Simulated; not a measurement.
## LiVSi2O6: the spin model worked by hand

The couplings of LiVSi2O6 come from one DFT run. What ordering temperature do they give in mean field, and can the program's values be reproduced by hand?

Program: an electronic-structure code. Level of theory: PBEsol with U = 3.2 eV on V d; plane-wave spin-polarised DFT, collinear, default PAW files, exchange couplings from one run's states. Results are calculated unless marked as measured.

The experiments to compare with:

For LiVSi2O6, monoclinic pyroxene (solid-state synthesised powder with 5 mass percent SiO2), “Quenching of the Haldane gap in LiVSi2O6 and related compounds” (2006, arxiv:cond-mat/0606150) gives, by 7Li NMR spectra and spin-lattice relaxation: ordering temperature (Neel temperature) 24 K [from NMR in an applied field of several tesla; susceptibility shows no clear anomaly at …].

In doubt: warnings of the run leave room for a lower electronic state (in some of the runs), so energies may not be the lowest and differences between runs may mislead; couplings from runs with rigid moments are approximate, which bears on exchange couplings and what follows from them.

### Step 1. The starting structure

The structure is monoclinic, space group C2/c (No. 15). The conventional cell has a = 9.630 Å, b = 8.585 Å, c = 5.308 Å, α = 90.00°, β = 109.72°, γ = 90.00°. Nearest to Li lie 6 O at 2.06 to 2.44 Å. Nearest to V lie 6 O at 1.92 to 2.07 Å. Nearest to Si lie 4 O at 1.59 to 1.63 Å. Nearest to O lie 1 Si at 1.63 Å and 1 Li at 2.06 Å and 2 V at 2.06 to 2.07 Å. Nearest to O lie 1 Si at 1.59 Å and 1 V at 1.92 Å and 1 Li at 2.18 Å. O has 2 Si at 1.63 Å and 1 Li at 2.44 Å nearest. Farther neighbours and most contacts between anions are not listed.

### Step 2. The couplings

input.yaml

```yaml
crystal:
  lattice:
    - [4.81495, -4.2925, 0.0]
    - [4.81495, 4.2925, 0.0]
    - [-1.7905958711, 0.0, 4.9965433768]
  atoms:
    - { symbol: Li, position: [0.7346, 0.2654, 0.25] }
    - { symbol: Li, position: [0.2654, 0.7346, 0.75] }
    - { symbol: V, position: [0.09406, 0.90594, 0.25], spin: 1.5 }
    - { symbol: V, position: [0.90594, 0.09406, 0.75], spin: -1.5 }
    - { symbol: Si, position: [0.6125, 0.79384, 0.23103] }
    - { symbol: Si, position: [0.20616, 0.3875, 0.26897] }
    - { symbol: Si, position: [0.3875, 0.20616, 0.76897] }
    - { symbol: Si, position: [0.79384, 0.6125, 0.73103] }
    - { symbol: O, position: [0.03025, 0.20297, 0.15523] }
    - { symbol: O, position: [0.79703, 0.96975, 0.34477] }
    - { symbol: O, position: [0.96975, 0.79703, 0.84477] }
    - { symbol: O, position: [0.20297, 0.03025, 0.65523] }
    - { symbol: O, position: [0.37116, 0.89068, 0.17301] }
    - { symbol: O, position: [0.10932, 0.62884, 0.32699] }
    - { symbol: O, position: [0.62884, 0.10932, 0.82699] }
    - { symbol: O, position: [0.89068, 0.37116, 0.67301] }
    - { symbol: O, position: [0.64142, 0.64714, 0.94193] }
    - { symbol: O, position: [0.35286, 0.35858, 0.55807] }
    - { symbol: O, position: [0.35858, 0.35286, 0.05807] }
    - { symbol: O, position: [0.64714, 0.64142, 0.44193] }
magnetization:
  spin_polarized: true
kpoints:
  mp_grid: { grid: [4, 4, 6] }
  band_path:
    path:
      - [0.0, 0.0, 0.0]
      - [0.5, 0.0, 0.0]
      - [0.5, 0.5, 0.0]
      - [0.0, 0.0, 0.0]
      - [0.0, 0.0, 0.5]
      - [0.5, 0.5, 0.5]
      - [0.0, 0.5, 0.0]
    npoints: 11
hamiltonian:
  xc: pbesol
  hubbard:
    sites: [{ species: V, l: d, u_eff: 3.2, starting_ns: occupation_matrices }]
    projectors: ortho-atomic
scf:
  occupations: { method: fermi_dirac, width: 0.1 }
  lower_state_search: "off"
output:
  write_bands: true
  eigenstates:
    nscf_kmesh: { grid: [4, 4, 6] }
    top_band: c120
    exchange_couplings: { magnetic: [{ species: V }] }
checkpoint:
  read: ground.run
```

On the command line:

```console
$ dft run input.yaml --threads 32 --pin off --max-ram 92160MiB --backend cuda --events-out ev --progress --plain --runs-dir out --max-vram 78GiB
```

Numbers of over 12 decimals in the logs are rounded to 6 here.

What it wrote:

```text
Warning: checkpoint.read: this deck types DFT+U occupations (hamiltonian.hubbard.sites[].starting_ns) that are not shown to be those of the saved run. The run lays them and its moments on the saved charge alone, without the saved matrices and orbitals. Where it can, it adopts starting moments for atoms that the deck gives none. It can end on another state than the saved one. A deck that types no starting_ns takes the saved state as far as its other differences allow
[...]
site 3 (l=d) ↑: largest change of an orbital's occupation 0.0000; electrons 0.6427 specified, 0.6427 found; spectral distance 0.0000
--- Band table (eV; the first three rows and the last of 68) ---
  k-point 0 ↑: bands = [... 56 lower, 5.2374, 5.4872, 6.6689, 6.8925, 9.3153, 10.4923]
  k-point 1 ↑: bands = [... 56 lower, 5.2565, 5.3699, 6.6905, 6.8421, 9.3178, 10.4909]
  k-point 2 ↑: bands = [... 56 lower, 5.2630, 5.3131, 6.6919, 6.7746, 9.3224, 10.4862]
  k-point 33 ↓: bands = [... 56 lower, 5.0553, 5.0743, 6.7808, 6.8078, 9.2542, 10.3958]
Occupation matrices written to <dir>
[key lines of the parts left out:]
SCF converged after 12 iterations
Fermi energy:    8.077451 eV
```

It took 18 s on 1 × NVIDIA GB200 with 32 threads of Arm Neoverse V2, shared host; peak memory 3.8 GiB.

This run about the antiferromagnetic state, at constrained moments, gave the couplings below. The convention is E = −Σ J_ij e_i·e_j over ordered pairs of unit vectors, so every pair counts twice and J > 0 favours parallel moments. The V atoms that carry the moments see the same couplings, so one of them stands for all; s is +1 for neighbours whose moment is parallel in this state and −1 for opposed ones.

```
distance (Å)  neighbours z   s  J (meV)
        3.11             2  -1    -3.63
        5.31             2  +1  -0.0353
        5.36             2  -1   -0.014
        6.45             4  +1   0.0982
```

Shells beyond 6.45 Å are left out: from this cut on the running sum stays, over the next shells, within 2.5 % of the sum out to 11.5 Å, so closeness to the program's value is partly built in; the exercise shows the formula.

### Step 3. Mean-field temperature

In mean field each spin sees h = 2 J₀ m along its own direction, with J₀ = Σ z s J (the 2 comes from counting each pair twice). For classical unit spins m = coth x − 1/x with x = h/k_BT, which is x/3 for small x, so order sets in at k_BT = 2 J₀/3.

| distance (Å) | z × s × J | term (meV) | running J₀ (meV) | 2 J₀/3k_B (K) |
| --- | --- | --- | --- | --- |
| 3.11 | 2 × (-1) × (-3.63) | 7.26 | 7.26 | 56.2 |
| 5.31 | 2 × (+1) × (-0.0353) | -0.0706 | 7.19 | 55.6 |
| 5.36 | 2 × (-1) × (-0.014) | 0.028 | 7.22 | 55.8 |
| 6.45 | 4 × (+1) × (0.0982) | 0.393 | 7.61 | 58.9 |

With k_B = 0.08617 meV/K: T = 2 × 7.610 / (3 × 0.08617) = 58.9 K. The program, summing all shells, gives 58.7 K.

### Step 4. A check against total energies

The energy of a collinear order is −Σ z s J a spin, with the signs s of that order. Summed by program over every pair out to 11.5 Å, against the free energies of self-consistent runs at a smearing of 0.1 eV (meV a magnetic atom, above «antiferro +−»; q in fractions of the reciprocal vectors of the smallest cell):

| typed order | from the couplings | self-consistent | largest moment (μB) |
| --- | --- | --- | --- |
| antiferro q=(1/2,1/2,0) +−−+ | 0.795 | 0.793 | 1.48 |
| antiferro q=(0,0,1/2) +−+− | 7.13 | 6.77 | 1.49 |
| antiferro q=(0,1/2,1/2) +−+− | 7.46 | 7.08 | 1.49 |
| ferro ++ | 14.5 | 13.9 | 1.49 |

### Step 5. Results

```json
{"J₀ from the table": "7.61 meV", "mean-field temperature by hand": "58.9 K", "mean-field temperature of the program": "58.7 K"}
```

In words: The table gives J₀ = 7.61 meV and a mean-field temperature of 58.9 K, 0.25 % from the program's value. Summed by distance, the neighbours at 3.11 Å support the order most, with 7.26 meV. The couplings miss the energies of the other orders by up to 5 %; leaving out the last 1 Å of pairs moves the sums by under 0.01 meV. Fluctuations lower the estimate: 14.4 K by Tyablikov, against 58.7 K in mean field. Possible causes of the miss against experiment: the U used is a customary value (see the range over U); classical spins order lower than quantum ones.

To bear in mind: The temperatures are classical; the common factor (S+1)/S = 2 would raise each of them, so which level comes nearest to experiment can rest on a cancellation. In sibling runs with other settings (the kind of rotation, the functional, the Hubbard U and Hund's J; 3 of 6 at rigid moments) the mean-field temperature, where this order stays the lowest by its couplings, runs from 44.1 to 81.2 K. This exercise is set only for crystals whose listed pairs give the program's mean-field value within 4 %, so that agreement is no test of the method. Temperatures are for classical spins of fixed length. The cell is a database entry; whether it is the phase that this substance takes at low temperature was not checked, so the results belong to this structure alone. The program's own search for lower states was off in the run that this rests on.

Computed beside measured:

| quantity | measured | mean field, by hand | Tyablikov |
| --- | --- | --- | --- |
| ordering temperature (K) | 24 | 58.9 (+145.3 %) | 14.4 (-40.1 %) |

Measured values from arxiv:cond-mat/0606150 (2006).

**Verdict.** For the ordering temperature, of the levels listed nearest comes Tyablikov (-40.1 %) and farthest mean field, by hand (+145.3 %).

[Logs and program files are shortened in this print: banners, set-up blocks, solver, clock and traceback lines can be left out without a mark of their own.]

[Logs are printed without paths, hosts, clocks, repeated set-up lines and the standing remarks that a program may print on its own settings, such as how far it seeks lower states.]

[Hosts, paths, dates, database ids (printed as entryN), source tags and the programs' standing remarks are cut or masked in the printed files.]

[Where a cell is said to come from a database of computed structures, the database is the Materials Project.]
